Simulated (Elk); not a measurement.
## GaAs: second-harmonic generation and kin

Aim: the second-order susceptibility of GaAs, which has no centre of inversion.

Method: DFT, PBE, all-electron APW+lo, Dirac cores, scalar-relativistic bands, independent-particle optical response without local fields, in Elk 11.2.3 (patched build).

## Step 1: Set-up

It takes space group F-43m (No. 216, cubic). The conventional cell has a = 5.654 Å, b = 5.654 Å, c = 5.654 Å, α = 90.00°, β = 90.00°, γ = 90.00°. As has 4 Ga at 2.45 Å nearest. Nearest to Ga lie 4 As at 2.45 Å. Farther neighbours are not listed.

## Step 2: Ground state

The self-consistent density comes first; it also tells whether there is a gap, which decides the occupations and the need for a Drude term.

This step: DFT, PBE, all-electron APW+lo, Dirac cores, scalar-relativistic bands, ground state (Elk 11.2.3 (patched build)).

elk.in reads:

```
tasks
  0
  120

xctype
  20

nempty
  14

lorbcnd
  .true.

rgkmax
  7.0

swidth
  0.0018375

maxscl
  100

epsengy
  1e-05

sppath
  './'

avec
  0.000000000000 5.341972295398 5.341972295398
  5.341972295398 0.000000000000 5.341972295398
  5.341972295398 5.341972295398 0.000000000000

atoms
  2
  'As.in'
  1
  0.750000000000 0.750000000000 0.750000000000   0.000 0.000 0.000
  'Ga.in'
  1
  0.000000000000 0.000000000000 0.000000000000   0.000 0.000 0.000

ngridk
  11 11 11
```

Run with:

```bash
> OMP_NUM_THREADS=4 elk
```

Numbers of over 12 decimals in the logs are rounded to 6 here.

What it wrote:

```text
┌─────────────────────────┐
│ Elk code version 11.2.3 │
└─────────────────────────┘

All units are atomic (Hartree, Bohr, etc.)

┌─────────────────────────────────────────────────┐
│ Ground-state run starting from atomic densities │
└─────────────────────────────────────────────────┘

Lattice vectors :
   0.000000000       5.341972295       5.341972295
   5.341972295       0.000000000       5.341972295
   5.341972295       5.341972295       0.000000000

Reciprocal lattice vectors :
 -0.5880960214      0.5880960214      0.5880960214
[...]
species : 1 (As)
   atom 1                    :    31.27790718     (  0.2836605635E-03)
  species : 2 (Ga)
   atom 1                    :    29.48977976     (  0.1356676670E-02)
 total in muffin-tins        :    60.76768694
 total calculated charge     :    63.99830007
 total charge                :    64.00000000
 error                       :   0.1699934744E-02

┌──────────────────────────────┐
│ Self-consistent loop stopped │
└──────────────────────────────┘

Warning : core states of species 1 leak from the muffin-tin :   0.2836605635E-03

Warning : core states of species 2 leak from the muffin-tin :   0.1356676670E-02

Wrote STATE.OUT
[key lines of the parts left out:]
total energy                :     -4205.2362300418
```

It took 35 s on 4 threads of Intel Xeon at 2.70GHz, shared host; peak memory 0.11 GiB; 1.9 min of CPU time.

This step gave:

- total energy: -4205 Ha
- Fermi energy: 5.081 eV
- DOS at the Fermi level: 7.44e-4 states/eV/cell
- gap on the k-mesh: 0.5171 eV
- direct gap on the mesh: 0.5171 eV

There is a gap, 0.52 eV on this mesh (points off the mesh can give less).

## Step 3: Independent particles

With the density converged, the vertical transitions are summed over the zone.

This step: DFT, PBE, all-electron APW+lo, Dirac cores, scalar-relativistic bands, independent-particle optical response without local fields (Elk 11.2.3 (patched build)).

elk.in: that of step 2 with these lines changed.

```diff
@@ -1,4 +1,6 @@
 tasks
-  0
-  120
+  121
+
+optcomp
+  1 1
 
@@ -17,9 +19,7 @@
 swidth
-  0.0018375
+  0.0055124
 
-maxscl
-  100
-
-epsengy
-  1e-05
+wplot
+  400 100 0
+  0.0 0.80849
```

Run with:

```bash
> OMP_NUM_THREADS=4 elk
```

What it wrote:

```text
┌─────────────────────────────────┐
│ Elk code version 11.2.3 started │
└─────────────────────────────────┘

Info(readinput): the functional depends on the density's gradient
 muffin-tin radial points multiplied by    2.00000
 (not where nrmtscf is given)

┌────────────────────┐
│ Current task : 121 │
└────────────────────┘
Info(checkmt): changed muffin-tin radius of species 1 (As) from   2.4000 to   2.2881
Info(checkmt): changed muffin-tin radius of species 2 (Ga) from   2.4000 to   2.2881

Info(findsymcrys): atomic basis shift (lattice) :
  0.2500000000      0.2500000000      0.2500000000
See GEOMETRY.OUT for new atomic positions

Info(dielectric):
 dielectric tensor written to EPSILON_ij.OUT
 optical conductivity written to SIGMA_ij.OUT
 for components
  i = 1, j = 1

┌──────────────────┐
│ Elk code stopped │
└──────────────────┘
```

The job ended after 3.7 s (4 threads; peak memory 0.03 GiB).

This step gave:

| Item | Value |
| --- | --- |
| electronic dielectric constant ε∞, mean over x, y and z (by symmetry where fewer were run) | 19.02 |
| centre of weight of the strongest loss peak in the window | 16.18 eV |

The Im ε, E ∥ x has structure finer than the step of the table below, so its rows give means over 1 eV, whole bins alone (the curve runs from 0 to 21.9 eV). Peaks (eV: height): 0.5: 9.36, 2.1: 17.3, 4.1: 27.9, 4.9: 19.2.

Sum at mesh points, not converged in k; values under the direct gap are tails of Lorentzian lines. Table of Im ε, E ∥ x by photon energy; means over each step:

```
photon energy (eV)  Im ε, E ∥ x
                 1         3.42
                 2         9.40
                 3         11.2
                 4         19.3
                 5         13.9
                 6         7.24
                 7         4.58
                 8         2.53
                 9         2.04
                10         1.25
                11        0.953
                12        0.627
                13        0.484
                14        0.384
                15        0.305
                16        0.275
                17        0.258
                18        0.222
                19        0.230
                20        0.228
                21        0.176
```

## Step 4: Second-harmonic generation

The second-order response, which needs sums over three bands.

This step: DFT, PBE, all-electron APW+lo, Dirac cores, scalar-relativistic bands, independent-particle second-harmonic generation (Elk 11.2.3 (patched build)).

elk.in: that of step 3 with these lines changed.

```diff
@@ -1,6 +1,6 @@
 tasks
-  121
+  125
 
 optcomp
-  1 1
+  1 2 3
 
@@ -19,7 +19,7 @@
 swidth
-  0.0055124
+  0.0018375
 
 wplot
-  400 100 0
-  0.0 0.80849
+  240 100 0
+  0.0 0.2205
```

Run with:

```bash
> OMP_NUM_THREADS=4 elk
```

What it wrote:

```text
┌─────────────────────────────────┐
│ Elk code version 11.2.3 started │
└─────────────────────────────────┘

Info(readinput): the functional depends on the density's gradient
 muffin-tin radial points multiplied by    2.00000
 (not where nrmtscf is given)

┌────────────────────┐
│ Current task : 125 │
└────────────────────┘
Info(checkmt): changed muffin-tin radius of species 1 (As) from   2.4000 to   2.2881
Info(checkmt): changed muffin-tin radius of species 2 (Ga) from   2.4000 to   2.2881

Info(findsymcrys): atomic basis shift (lattice) :
  0.2500000000      0.2500000000      0.2500000000
See GEOMETRY.OUT for new atomic positions

Info(nonlinopt):
 Following the convention in Phys. Rev. B 48, 11705 (1993) and
 Phys. Rev. B 53, 10751 (1996), the second-order response
 functions χ_II(-2ω;ω,ω), η_II(-2ω;ω,ω) and i/2ω σ_II(-2ω;ω,ω)
 were written to the files CHI_II_2WWW_abc.OUT,
 ETA_II_2WWW_abc.OUT and SIGMA_II_2WWW_abc.OUT, respectively

 The total second-order response function χ(-2ω;ω,ω) was
 written to the file CHI_2WWW_abc.OUT

 This was done for Cartesian components :
  a = 1, b = 2, c = 3

┌──────────────────┐
│ Elk code stopped │
└──────────────────┘
```

Wall time 1.9 s (4 threads); peak memory 0.04 GiB.

Read-outs, printed or worked out from the files:

| Quantity | Value |
| --- | --- |
| largest chi(2) component at low energy | 1739 pm/V |
| largest chi(2) at a resonance | 4833 pm/V |

Sum at mesh points, not converged in k. The |χ(2)(−2ω;ω,ω)|, xyz by pump photon energy:

pump photon energy (eV), |χ(2)(−2ω;ω,ω)|, xyz (pm/V) and a bar:
```
      0.2       3402 ##############################
      0.4       1879 #################
      0.6       1319 ############
      0.8        892 ########
      1.0       1073 #########
      1.2        527 #####
      1.4        414 ####
      1.6        238 ##
      1.8        682 ######
      2.0       1138 ##########
      2.2        495 ####
      2.4        357 ###
      2.6        854 #######
      2.8        749 ######
      3.0        217 ##
      3.2        622 #####
      3.4         94 #
      3.6        237 ##
      3.8        151 #
      4.0        355 ###
      4.2        366 ###
      4.4        204 ##
      4.6        186 #
      4.8        358 ###
      5.0        118 #
      5.2         85 #
      5.4         43 
      5.6         53 
      5.8         17
```

## Step 5: Summary of results

```
electronic dielectric constant ε∞, mean over x, y and z (by symmetry where fewer were run) (independent particles) : 19.0
centre of weight of the strongest loss peak in the window, first axis                                              : 16.2 eV
largest chi(2) component at low energy (second-harmonic generation, xyz)                                           : 1739 pm/V
```

**Reading.** The largest component at low energy is 1739 pm/V; the highest resonance of the components run reaches 4833 pm/V on the program's fine grid, a height that hangs on mesh and broadening. Excitons and phonon-assisted transitions are missing, and so are local fields; PBE gaps are as a rule too small, which pulls the onset down and ε∞ up. In the base run the sum runs over mesh points 0.17 Å⁻¹ apart with no interpolation, so peaks are partly noise of the mesh; over so small a direct gap single mesh points weigh heavily, so ε∞, n and their changes from run to run can be far off. These are independent-particle sums without local fields or excitons, and a gap that is too small makes χ(2) too large.

[Machine, clock and banner lines and Python warnings are left out of the logs.]

[Logs are printed without paths, hosts, clocks, repeated set-up lines and the standing remarks that a program may print on its own settings, such as how far it seeks lower states.]

[Hosts, paths, dates, database ids (printed as entryN), source tags and the programs' standing remarks are cut or masked in the printed files.]
